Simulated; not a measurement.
# How settings change the result for bare LaP nanowire along [001] (32 atoms)

Aim: see how far forces, energy and gap of bare LaP nanowire along [001] (32 atoms) move when the settings change, and what each change costs. A setting counts as converged where the r.m.s. difference of forces stays under 1 % of the r.m.s. force.

Program: an electronic-structure code. Level of theory: Kohn-Sham DFT, PBE, PAW (set soft_2), plane waves. Results are calculated unless marked as measured.

## (1) The starting structure

The cell holds 32 atoms: 16 La and 16 P. Its edges and angles: a = 15.012 Å, b = 15.012 Å, c = 24.100 Å, α = 90.0°, β = 90.0°, γ = 90.0°. It derives from LaP (rock-salt). Square section of size parameter 3.53 Å cut from rock-salt LaP (a = 6.025 Å) along [001], 4 periods, 12 Å of vacuum; not relaxed, displaced by a Gaussian of 0.02 Å. Vacuum lies along a and b. The structure repeats along c.

What the set-up can't give: Beside vacuum, support functions can miss their usual error bounds without a warning. Only the Γ point is sampled in the main run, in a cell whose periodic width is 24 Å. No spin–orbit coupling is included, so levels derived from the heavy atoms are approximate.

## (2) Plane-wave single point

This run is the reference for what follows, at a cutoff of 420 eV.

Input file input.yaml:

```yaml
crystal:
  lattice:
    - [15.0125, 0.0, 0.0]
    - [0.0, 15.0125, 0.0]
    - [0.0, 0.0, 24.1]
  atoms:
    - { symbol: La, position: [0.40061, 0.39829, 0.9985] }
    - { symbol: P, position: [0.59974, 0.39885, 0.9998] }
    - { symbol: La, position: [0.60233, 0.60195, 0.99914] }
    - { symbol: P, position: [0.39925, 0.60134, 0.0006] }
    - { symbol: La, position: [0.60118, 0.39786, 0.12545] }
    - { symbol: P, position: [0.39892, 0.39844, 0.12506] }
    - { symbol: La, position: [0.39798, 0.59812, 0.12561] }
    - { symbol: P, position: [0.60052, 0.59886, 0.12513] }
    - { symbol: La, position: [0.40236, 0.39961, 0.24832] }
    - { symbol: P, position: [0.59981, 0.40217, 0.24953] }
    - { symbol: La, position: [0.60055, 0.59725, 0.24905] }
    - { symbol: P, position: [0.39961, 0.60008, 0.25094] }
    - { symbol: La, position: [0.60067, 0.3975, 0.37502] }
    - { symbol: P, position: [0.39903, 0.3992, 0.37563] }
    - { symbol: La, position: [0.40089, 0.59825, 0.37431] }
    - { symbol: P, position: [0.60094, 0.60037, 0.3762] }
    - { symbol: La, position: [0.40106, 0.40043, 0.50002] }
    - { symbol: P, position: [0.6, 0.39973, 0.49896] }
    - { symbol: La, position: [0.60018, 0.60256, 0.49967] }
    - { symbol: P, position: [0.40016, 0.60075, 0.49975] }
    - { symbol: La, position: [0.59855, 0.39917, 0.62675] }
    - { symbol: P, position: [0.39945, 0.39991, 0.62451] }
    - { symbol: La, position: [0.39945, 0.59969, 0.62461] }
    - { symbol: P, position: [0.60183, 0.59878, 0.62473] }
    - { symbol: La, position: [0.39995, 0.39961, 0.74867] }
    - { symbol: P, position: [0.59808, 0.39871, 0.75086] }
    - { symbol: La, position: [0.60104, 0.60217, 0.74958] }
    - { symbol: P, position: [0.39888, 0.59983, 0.74981] }
    - { symbol: La, position: [0.59994, 0.40193, 0.87573] }
    - { symbol: P, position: [0.397, 0.40095, 0.87459] }
    - { symbol: La, position: [0.40019, 0.60153, 0.87581] }
    - { symbol: P, position: [0.59991, 0.6006, 0.87561] }
kpoints:
  mp_grid: { grid: [1, 1, 1] }
hamiltonian:
  xc: pbe
scf:
  occupations: { method: fermi_dirac, width: 0.025 }
output:
  forces: true
  populations: intrinsic
  dos:
    method: { smearing: { sigma: 0.1 } }
    de: 0.1
    projected: { site_lists: { La: [La], P: [P] } }
  eigenvalues: true
  write_density: true
  write_potential: true
  volumetric_format: npy
```

On the command line:

```sh
$ dft run input.yaml --threads 8 --pin off --max-ram 15872MiB --backend cpu --events-out ev --progress --plain --runs-dir out
```

Numbers of over 12 decimals in the logs are rounded to 6 here.

The log of the run:

```text
La: projections on atomic orbitals take those of the free atom [Kr 4d10] 4f0 5s2 5p6 5d1 6s2, of charge +0.00 (hamiltonian.pseudopotentials.projection_atoms); the dataset's partial waves leave at most 1.9e-5 of an orbital's norm unspanned inside its sphere
Engine: dft, x86_64-unknown-linux-gnu
Pseudopotentials: kind: paw
Pseudopotential: La, paw, valence charge 11, recommended cutoff 420 eV (normal), La.paw
Pseudopotential: P, paw, valence charge 5, recommended cutoff 420 eV (normal), P.paw
[... 5 lines on functional and potentials left out ...]
Crystal: 32 atoms, lattice volume = 5431.541 Å³
Basis set: ecut = 420 eV, 106057 PW (Γ), exchange–correlation on 216×216×324 points (8 copies of the dense FFT grid, shifted against one another)
Bands: 160, of which v1, the nominal top of the filled ones, is band 128 counted from 1 (127 counted from 0)
Symmetry: 1 space group operations
Space group: P1 (ITA 1), of the structure as read, at distance tolerance 1.8e-4 Å
k-points: 1
[... 5 lines on functional and potentials left out ...]
Initial density: superposition of atomic densities (neutral atoms: chi_scale 0, normalization atom), corrected by the library's trained network
Initial wavefunctions: pseudopotential atomic-orbital guess
Functional: x = pbe(κ = 0.804, μ = 0.219515), c = pbe(β = 0.066725)
SCF iter   1: F=—  HF=-112117.583888 eV  |F-HF|=—  |Δ(HF+E_count)|=         —  Δρ=8.54e-4  dr2=1.40e-1  ethr=1.77e-3  ⟨swp⟩=20.0  Hψ=1095  notcnv=0
preconditioner: auto → Resta (q_TF=auto, 1.640 Å⁻¹)  ε∞=2.6  [insulator: Δε(μ)=0.984 eV  Ē_g=4.486 eV  σ=0.025 eV  W_gap=1.00  n_scr=408 (ndim 8)  ℏωp=5.7 eV  f_vac=0.714  D(μ)=0.00/eV (n_scr^D=0)  ε∞_Penn≈2.6  vacuum switching on, ρ_ref=1.5e-3 e/Å³]
SCF iter   2: F=—  HF=-112117.616843 eV  |F-HF|=—  |Δ(HF+E_count)|=   3.30e-2  Δρ=4.73e-4  dr2=1.67e-2  ethr=5.48e-5  ⟨swp⟩=7.0  Hψ=404  notcnv=0  defer=23
SCF iter   3: F=—  HF=-112117.631390 eV  |F-HF|=—  |Δ(HF+E_count)|=   1.45e-2  Δρ=2.36e-4  dr2=6.67e-3  ethr=6.52e-6  ⟨swp⟩=6.0  Hψ=343  notcnv=0  defer=23
SCF iter   4: F=—  HF=-112117.636430 eV  |F-HF|=—  |Δ(HF+E_count)|=   5.04e-3  Δρ=1.09e-4  dr2=3.73e-3  ethr=2.61e-6  ⟨swp⟩=6.0  Hψ=327  notcnv=0  defer=23
SCF iter   5: F=—  HF=-112117.636364 eV  |F-HF|=—  |Δ(HF+E_count)|=   6.55e-5  Δρ=3.05e-5  dr2=1.14e-4  ethr=1.46e-6  ⟨swp⟩=4.0  Hψ=202  notcnv=0  defer=23
SCF iter   6: F=—  HF=-112117.636454 eV  |F-HF|=—  |Δ(HF+E_count)|=   8.99e-5  Δρ=1.69e-5  dr2=4.92e-5  ethr=4.47e-8  ⟨swp⟩=4.0  Hψ=313  notcnv=0  defer=23
SCF iter   7: F=—  HF=-112117.638053 eV  |F-HF|=—  |Δ(HF+E_count)|=   1.60e-3  Δρ=7.05e-6  dr2=6.81e-6  ethr=1.92e-8  ⟨swp⟩=2.0  Hψ=208  notcnv=0  defer=23
SCF iter   8: F=—  HF=-112117.638063 eV  |F-HF|=—  |Δ(HF+E_count)|=   1.06e-5  Δρ=3.15e-6  dr2=1.73e-6  ethr=2.66e-9  ⟨swp⟩=2.0  Hψ=185  notcnv=0  defer=23
SCF iter   9: F=-112117.638064 eV  HF=-112117.638064 eV  |F-HF|=4.02e-9  |Δ(HF+E_count)|=   4.53e-7  Δρ=1.03e-6  dr2=9.49e-8  ethr=3.91e-11  ⟨swp⟩=64.0  Hψ=2382  notcnv=0
SCF 1 converged in 9 iterations: F = -112117.638064 eV  dr2 = 9.49e-8
  greatest PAW one-centre occupation: 0.972 electrons in one spin orbital (limit 2), on the La atom at site 8 (counted from 0), in its partial waves of l = 0
WARN: The output density's exchange-correlation potential varies sharply where the density is thin. Do not read a vacuum level from v_tot or v_xc, or from such a field of the output density. On a cell that repeats whose density bears no net charge and no dipole along the vacuum's axis use v_es (v_loc + v_h of the components); [...]
SCF converged after 9 iterations
Free energy (F): -112117.638064 eV
Harris-Foulkes:  -112117.638064 eV  (|F-HF|=4.02e-9)
Internal energy: -112117.638064 eV  (E = F + TS)
E sigma→0 (E₀):  -112117.638064 eV
Fermi energy:    -0.871069 eV
--- Per-component energies (eV) ---
  E_band       = -3309.387439
  E_kinetic    = 4104.054970
  E_local      = -50517.610860  (includes V_loc(G=0)·N_el)
  E_nonlocal   = 2078.795115
  E_hartree    = 22724.727537
  E_xc         = -3172.145224
  E_vxc        = -3276.127521  (∫ρ·V_xc dr)
  E_paw        = -95780.016115  (= ΣΔE_a)
  E_vpaw       = -1147.939680  (= ΣTr[D̂ρ^β])
  E_aug_tail   = 0.000047  (compensation charges beyond the density's cutoff)
  E_ewald      = 8444.556466
  E_smearing   = -0.000000  (= −TS)
  E_closure    = 0.000000  (closes the sum)
  Σ components = -112117.638064   (vs F -112117.638064, Δ=0.00e0)
--- Forces (eV/Å), atoms counted from 1 ---
  atom   1  La     0.89008415     1.03155956     0.09437744
  atom   2  P     -0.48999336     0.57243389     0.01349522
  atom   3  La    -1.13665166    -1.04744360     0.22600261
  atom   4  P      0.62855587    -0.57450189    -0.05397422
  atom   5  La    -0.99490979     1.06124075    -0.15731728
  atom   6  P      0.59566449     0.52856411    -0.05860338
  atom   7  La     1.02997556    -0.88996179    -0.08586320
  atom   8  P     -0.52666824    -0.57834991    -0.08664296
  atom   9  La     0.70238842     0.86939085     0.24119713
  atom  10  P     -0.42587742     0.29484744    -0.03174270
  atom  11  La    -0.89783780    -0.66327074     0.14137440
  atom  12  P      0.55927153    -0.58118020    -0.19553215
  atom  13  La    -1.00446619     1.10342434     0.16441723
  atom  14  P      0.63230931     0.49013782    -0.13402116
[...]
atom  31  La     0.82473441    -0.99996131    -0.06507777
  atom  32  P     -0.44850233    -0.46586108    -0.06435150
  max |Σ_I F_I| component: 1.37e-4 eV/Å
--- Band table (eV) ---
  k-point 0: bands = ["-34.1066", "-34.0830", "-34.0544", "-34.0105", [... 144 levels ...], "0.4751", "0.4792", "0.4877", "0.4987", "0.5062", "0.5140", "0.5174", "0.5255", "0.5337", "0.5417", "0.5453", "0.5497"]
--- intrinsic populations: 32 sites ---
  site symbol       q [e]
     0     La     10.3549
     1      P      5.6406
     2     La     10.3463
[...]
31      P      5.6362
  spilling = 0.000000 (of n_electrons = 256.000000)
```

It took 11 s on 8 threads of AMD EPYC 9R45, shared host; peak memory 4.2 GiB; 79 s of CPU time.

The program notes that the exchange-correlation potential is rough where the density is thin.

The run gave:

- free energy: -112117.6381 eV
- free energy per atom: -3503.6762 eV/atom
- SCF cycles: 9
- r.m.s. force component: 0.6323 eV/Å
- longest force: 1.562 eV/Å
- Fermi energy: -0.8711 eV
- gap (highest filled to lowest empty level): 0.9692 eV

The r.m.s. force component of 0.63 eV/Å sets the scale for the differences below.

## (3) Cutoff 500 eV

The basis is enlarged, to see how much basis error the reference still holds. It goes from 420 to 500 eV.

input.yaml, the sections that differ from step 2:

```yaml
output:
  forces: true
  populations: true
  dos:
    method: { smearing: { sigma: 0.15 } }
    de: 0.1
    projected: { site_lists: { La: [La], P: [P] } }
  eigenvalues: true
basis:
  ecutwfc: "500 eV"
# crystal, kpoints, hamiltonian, scf: as in step 2
```

The log of the run:

```text
[...]
Crystal: 32 atoms, lattice volume = 5431.541 Å³
Basis set: ecut = 500 eV, 137791 PW (Γ), exchange–correlation on 240×240×360 points (8 copies of the dense FFT grid, shifted against one another)
Bands: 160, of which v1, the nominal top of the filled ones, is band 128 counted from 1 (127 counted from 0)
Symmetry: 1 space group operations
[...]
k-points: 1
[...]
SCF iter   1: F=—  HF=-112117.594105 eV  |F-HF|=—  |Δ(HF+E_count)|=         —  Δρ=8.56e-4  dr2=1.40e-1  ethr=1.77e-3  ⟨swp⟩=21.0  Hψ=1125  notcnv=0
[...]
SCF iter   9: F=—  HF=-112117.646622 eV  |F-HF|=—  |Δ(HF+E_count)|=   3.68e-7  Δρ=1.05e-6  dr2=1.04e-7  ethr=7.63e-10  ⟨swp⟩=2.0  Hψ=185  notcnv=0  defer=23
SCF iter  10: F=-112117.646622 eV  HF=-112117.646622 eV  |F-HF|=2.26e-8  |Δ(HF+E_count)|=   2.38e-8  Δρ=3.94e-7  dr2=1.10e-8  ethr=3.91e-11  ⟨swp⟩=61.0  Hψ=1719  notcnv=0
SCF 1 converged in 10 iterations: F = -112117.646622 eV  dr2 = 1.10e-8
[...]
SCF converged after 10 iterations
Free energy (F): -112117.646622 eV
[...]
Internal energy: -112117.646622 eV  (E = F + TS)
E sigma→0 (E₀):  -112117.646622 eV
Fermi energy:    -0.871093 eV
[...]
Σ components = -112117.646622   (vs F -112117.646622, Δ=0.00e0)
--- Forces (eV/Å), atoms counted from 1 ---
  atom   1  La     0.89009157     1.03157415     0.09436000
  atom   2  P     -0.48996354     0.57245153     0.01350828
  atom   3  La    -1.13667587    -1.04747584     0.22600214
  atom   4  P      0.62856118    -0.57448158    -0.05403639
[...]
atom  32  P     -0.44854832    -0.46585125    -0.06441536
  max |Σ_I F_I| component: 3.63e-5 eV/Å
--- Band table (eV) ---
[...]
--- Löwdin populations: 32 sites ---
  site symbol       q [e]
     0     La     10.3429
     1      P      5.6071
     2     La     10.3343
[...]
31      P      5.6026
  spilling = 0.002847 (of n_electrons = 256.000000)
```

Wall time 13 s (8 threads); peak memory 5.3 GiB.

Forces differ from the reference by 0.04 meV/Å r.m.s., 0.0064 % of their size, well within a tolerance of 1 %; the energy by -0.27 meV/atom.

## (4) JTH PAW set (840 eV)

The potentials are swapped, which tests an error that a higher cutoff doesn't remove. Both sets freeze the same number of core electrons. Besides, the cutoff goes from 420 to 840 eV.

This step: Kohn-Sham DFT, PBE, PAW (jth set), plane waves.

input.yaml, the sections that differ from step 3:

```yaml
hamiltonian:
  xc: pbe
  pseudopotentials: { kind: paw, source: jth }
output:
  forces: true
  populations: intrinsic
  dos:
    method: { smearing: { sigma: 0.1 } }
    de: 0.1
    projected: { site_lists: { La: [La], P: [P] } }
  eigenvalues: true
# crystal, kpoints, scf: as in step 3
# basis: removed
```

The log of the run:

```text
Warning: <dir> the checks of this La dataset prove no rule for summing its radial tables, as where they were carried onto another mesh than they were made on, and Gregory's rule is taken, under which a leading mesh point left out moves its sums only by what lay on the interval it spanned. [...]
Warning: <dir> the checks of this P dataset prove no rule for summing its radial tables, as where they were carried onto another mesh than they were made on, and Gregory's rule is taken, under which a leading mesh point left out moves its sums only by what lay on the interval it spanned. [...]
La: the atomic-orbital manifold (DFT+U, Löwdin projections, local orbitals and cRPA, Wannier's trial orbitals, embedding regions) does not hold these wavefunctions of the record as the file stores them: 6S (norm 1.464747, made orthogonal to the states ahead of it), [...]
[...]
Crystal: 32 atoms, lattice volume = 5431.541 Å³
Basis set: ecut = 840 eV, 300209 PW (Γ), exchange–correlation on 288×288×480 points (8 copies of the dense FFT grid, shifted against one another)
Bands: 160, of which v1, the nominal top of the filled ones, is band 128 counted from 1 (127 counted from 0)
Symmetry: 1 space group operations
[...]
k-points: 1
[...]
SCF iter   1: F=—  HF=-111894.127068 eV  |F-HF|=—  |Δ(HF+E_count)|=         —  Δρ=1.92e-2  dr2=9.74e1  ethr=3.10e-3  ⟨swp⟩=11.0  Hψ=1277  notcnv=0
[...]
SCF iter  12: F=—  HF=-111865.164112 eV  |F-HF|=—  |Δ(HF+E_count)|=   3.02e-8  Δρ=1.43e-6  dr2=2.59e-7  ethr=8.83e-10  ⟨swp⟩=3.0  Hψ=295  notcnv=0  defer=25
SCF iter  13: F=-111865.164112 eV  HF=-111865.164112 eV  |F-HF|=3.62e-8  |Δ(HF+E_count)|=   2.28e-8  Δρ=6.81e-7  dr2=6.43e-8  ethr=3.91e-11  ⟨swp⟩=80.0  Hψ=2656  notcnv=0
SCF 1 converged in 13 iterations: F = -111865.164112 eV  dr2 = 6.43e-8
[...]
SCF converged after 13 iterations
Free energy (F): -111865.164112 eV
[...]
Internal energy: -111865.164112 eV  (E = F + TS)
E sigma→0 (E₀):  -111865.164112 eV
Fermi energy:    -0.854524 eV
[...]
Σ components = -111865.164112   (vs F -111865.164112, Δ=0.00e0)
--- Forces (eV/Å), atoms counted from 1 ---
  atom   1  La     0.88454702     1.02687309     0.09653221
  atom   2  P     -0.48107418     0.56442074     0.01483116
  atom   3  La    -1.13270274    -1.04296597     0.22821905
  atom   4  P      0.62101595    -0.56633635    -0.05373523
[...]
atom  32  P     -0.43952196    -0.45684229    -0.06659748
  max |Σ_I F_I| component: 2.83e-5 eV/Å
--- Band table (eV) ---
[...]
--- intrinsic populations: 32 sites ---
  site symbol       q [e]
     0     La     10.3445
     1      P      5.6508
     2     La     10.3363
[...]
31      P      5.6462
  spilling = 0.000000 (of n_electrons = 256.000000)
```

Run time: 29 s. Hardware: 8 threads; peak memory 12 GiB.

Notices of the run: radial quadrature taken.

Keys that differ from the reference: hamiltonian.pseudopotentials.kind = "paw" and hamiltonian.pseudopotentials.source = "jth".

Forces differ from the reference by 6.1 meV/Å r.m.s., 0.96 % of their size; the gap by -0.013 eV. It took 29 s and 13 cycles; the reference's time can't be set against it, since the two runs asked for unlike analyses.

## (5) Functional RPBE

This functional strengthens the gradient correction of exchange, which tends to weaken binding against PBE.

This step: Kohn-Sham DFT, RPBE, PAW (set soft_2), plane waves.

input.yaml, the sections that differ from step 4:

```yaml
hamiltonian:
  xc: rpbe
output:
  forces: true
  populations: true
  dos:
    method: { smearing: { sigma: 0.08 } }
    de: 0.1
    projected: { site_lists: { La: [La], P: [P] } }
  eigenvalues: true
# crystal, kpoints, scf: as in step 4
```

The log of the run:

```text
[...]
Crystal: 32 atoms, lattice volume = 5431.541 Å³
Basis set: ecut = 420 eV, 106057 PW (Γ), exchange–correlation on 216×216×324 points (8 copies of the dense FFT grid, shifted against one another)
Bands: 160, of which v1, the nominal top of the filled ones, is band 128 counted from 1 (127 counted from 0)
Symmetry: 1 space group operations
[...]
k-points: 1
[...]
SCF iter   1: F=—  HF=-112328.392865 eV  |F-HF|=—  |Δ(HF+E_count)|=         —  Δρ=1.18e-3  dr2=1.81e-1  ethr=1.77e-3  ⟨swp⟩=25.0  Hψ=1327  notcnv=0
[...]
SCF iter   9: F=—  HF=-112328.453107 eV  |F-HF|=—  |Δ(HF+E_count)|=   1.02e-7  Δρ=1.37e-6  dr2=2.75e-7  ethr=9.02e-10  ⟨swp⟩=2.0  Hψ=190  notcnv=0  defer=18
SCF iter  10: F=-112328.453107 eV  HF=-112328.453107 eV  |F-HF|=3.35e-10  |Δ(HF+E_count)|=   1.45e-7  Δρ=5.30e-7  dr2=4.03e-8  ethr=3.91e-11  ⟨swp⟩=61.0  Hψ=1713  notcnv=0
SCF 1 converged in 10 iterations: F = -112328.453107 eV  dr2 = 4.03e-8
[...]
SCF converged after 10 iterations
Free energy (F): -112328.453107 eV
[...]
Internal energy: -112328.453107 eV  (E = F + TS)
E sigma→0 (E₀):  -112328.453107 eV
Fermi energy:    -0.756841 eV
[...]
Σ components = -112328.453107   (vs F -112328.453107, Δ=0.00e0)
--- Forces (eV/Å), atoms counted from 1 ---
  atom   1  La     0.79278808     0.93655914     0.09650501
  atom   2  P     -0.39962451     0.48519504     0.01399803
  atom   3  La    -1.04044329    -0.95158426     0.23077756
  atom   4  P      0.54129900    -0.48672669    -0.05370429
[...]
atom  32  P     -0.35955367    -0.37522747    -0.06781014
  max |Σ_I F_I| component: 7.45e-5 eV/Å
--- Band table (eV) ---
[...]
--- Löwdin populations: 32 sites ---
  site symbol       q [e]
     0     La     10.3295
     1      P      5.6203
     2     La     10.3212
[...]
31      P      5.6158
  spilling = 0.002850 (of n_electrons = 256.000000)
```

Wall time 11 s (8 threads); peak memory 4.2 GiB; 79 s of CPU time.

Forces differ from the reference by 76 meV/Å r.m.s., 12 % of their size; the gap by +0.057 eV.

[end of part 1 of 3]

[Logs are printed without paths, hosts, clocks, repeated set-up lines and the standing remarks that a program may print on its own settings, such as how far it seeks lower states.]

[Hosts, paths, dates, database ids (printed as entryN), source tags and the programs' standing remarks are cut or masked in the printed files.]
